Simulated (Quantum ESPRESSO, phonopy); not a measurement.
# SiC: energy less the reference against volume, fitted and tested on a withheld row

System: SiC, 1 Si and 1 C in the cell, space group F-43m. From the study “SiC (F-43m): phonons against volume”.

Method: DFT LDA, scalar-relativistic, plane waves, GBRV ultrasoft pseudopotentials (Quantum ESPRESSO 7.5). Settings shared by all rows: cutoff 45 Ry. The printed pressures lie 0.11 GPa below −dE/dV of the same runs on average, in a series that spans 18 GPa: energy and stress disagree, as they do when the basis is incomplete, so the pressures are not converged. The supercell is 7.6 Å across at its narrowest and was not tested against a larger one: only its own wavevectors are exact, and acoustic branches between them, with the entropy at low temperature, can be off.

Results; the value marked ? is withheld:

```
volume (Å³/atom)  energy less the reference (meV/atom)
          9.8314                                  7.10
          9.9834                                  1.81
          10.135                                  0.00
          10.287                                  1.48
           10.44                                     ?
          10.642                                 16.36
```

What energy less the reference should the row at volume = 10.44 Å³/atom hold? Fit a suitable law to the other rows.

**Law.** Energy against volume follows the Birch–Murnaghan form, which is a polynomial in the Eulerian strain: second order (which fixes B′ at 4), a parabola in t = (V/10.287)^(−2/3) − 1. In symbols, E = c0 + c1 t + c2 t², with energy less the reference in meV/atom.

**Fit.** Least squares on 5 rows gives c0 = 1.4811, c1 = -307.285 and c2 = 16005.7.

```
volume (Å³/atom)          t  computed     fit  computed − fit
          9.8314    0.03066      7.10   7.106          -0.006
          9.9834   0.020172      1.81   1.796           0.014
          10.135  0.0099735      0.00   0.008          -0.008
          10.287          0      1.48   1.481          -0.001
          10.642  -0.022364     16.36  16.359           0.001
```

The slope vanishes at t = 0.009599, so the minimum lies at V = 10.287 × (1 + t)^(−3/2) = 10.14 Å³/atom. There B = V d²E/dV² = (4/9)(1 + t)² (d²E/dt²) / V = 229 GPa.

**Prediction.** At volume = 10.44 Å³/atom, t = -0.0097941, so the law predicts 6.026 meV/atom. The computed value is 6.01 meV/atom, 0.016 below the prediction. The row lies between fitted rows, so this is an interpolation. The miss is 2 times the rms residual of the fit, 0.008.

Wall times in the study that this comes from, which may hold more runs than are used here (LDA, SiC, cutoff 45 Ry), on shared hosts:

| program | run | atoms | k-mesh | supercell | hardware | runs | wall time |
| --- | --- | --- | --- | --- | --- | --- | --- |
| Quantum ESPRESSO's pw.x | SCF | 2 | 8×8×8 | – | 8 MPI ranks of Arm Neoverse V1 | 1 | 1.4 s |
| Quantum ESPRESSO's pw.x | cell relaxation | 2 | 10×10×10 | – | 8 MPI ranks of Arm Neoverse V1 | 1 | 4 s |
| Quantum ESPRESSO's pw.x | SCF | 2 | 12×12×12 | – | 8 MPI ranks of Arm Neoverse V1 | 6 | 1.9 to 2 s each |
| Quantum ESPRESSO's ph.x | phonons by linear response | 2 | 12×12×12 | – | 8 MPI ranks of Arm Neoverse V1 | 6 | 14 to 15 s each |
| Quantum ESPRESSO's pw.x | SCF | 54 in the unit cell | 3×3×3 | 3×3×3 | 4 MPI ranks of Arm Neoverse V1 | 7 | 10 to 12 min each |

Each time is that of one step. Some steps read the files of earlier runs, which need not all be listed here.

[Logs are printed without paths, hosts, clocks, repeated set-up lines and the standing remarks that a program may print on its own settings, such as how far it seeks lower states.]

[Hosts, paths, dates, database ids (printed as entryN), source tags and the programs' standing remarks are cut or masked in the printed files.]

[A step with changed settings may run another functional than the one named; its input shows which.]
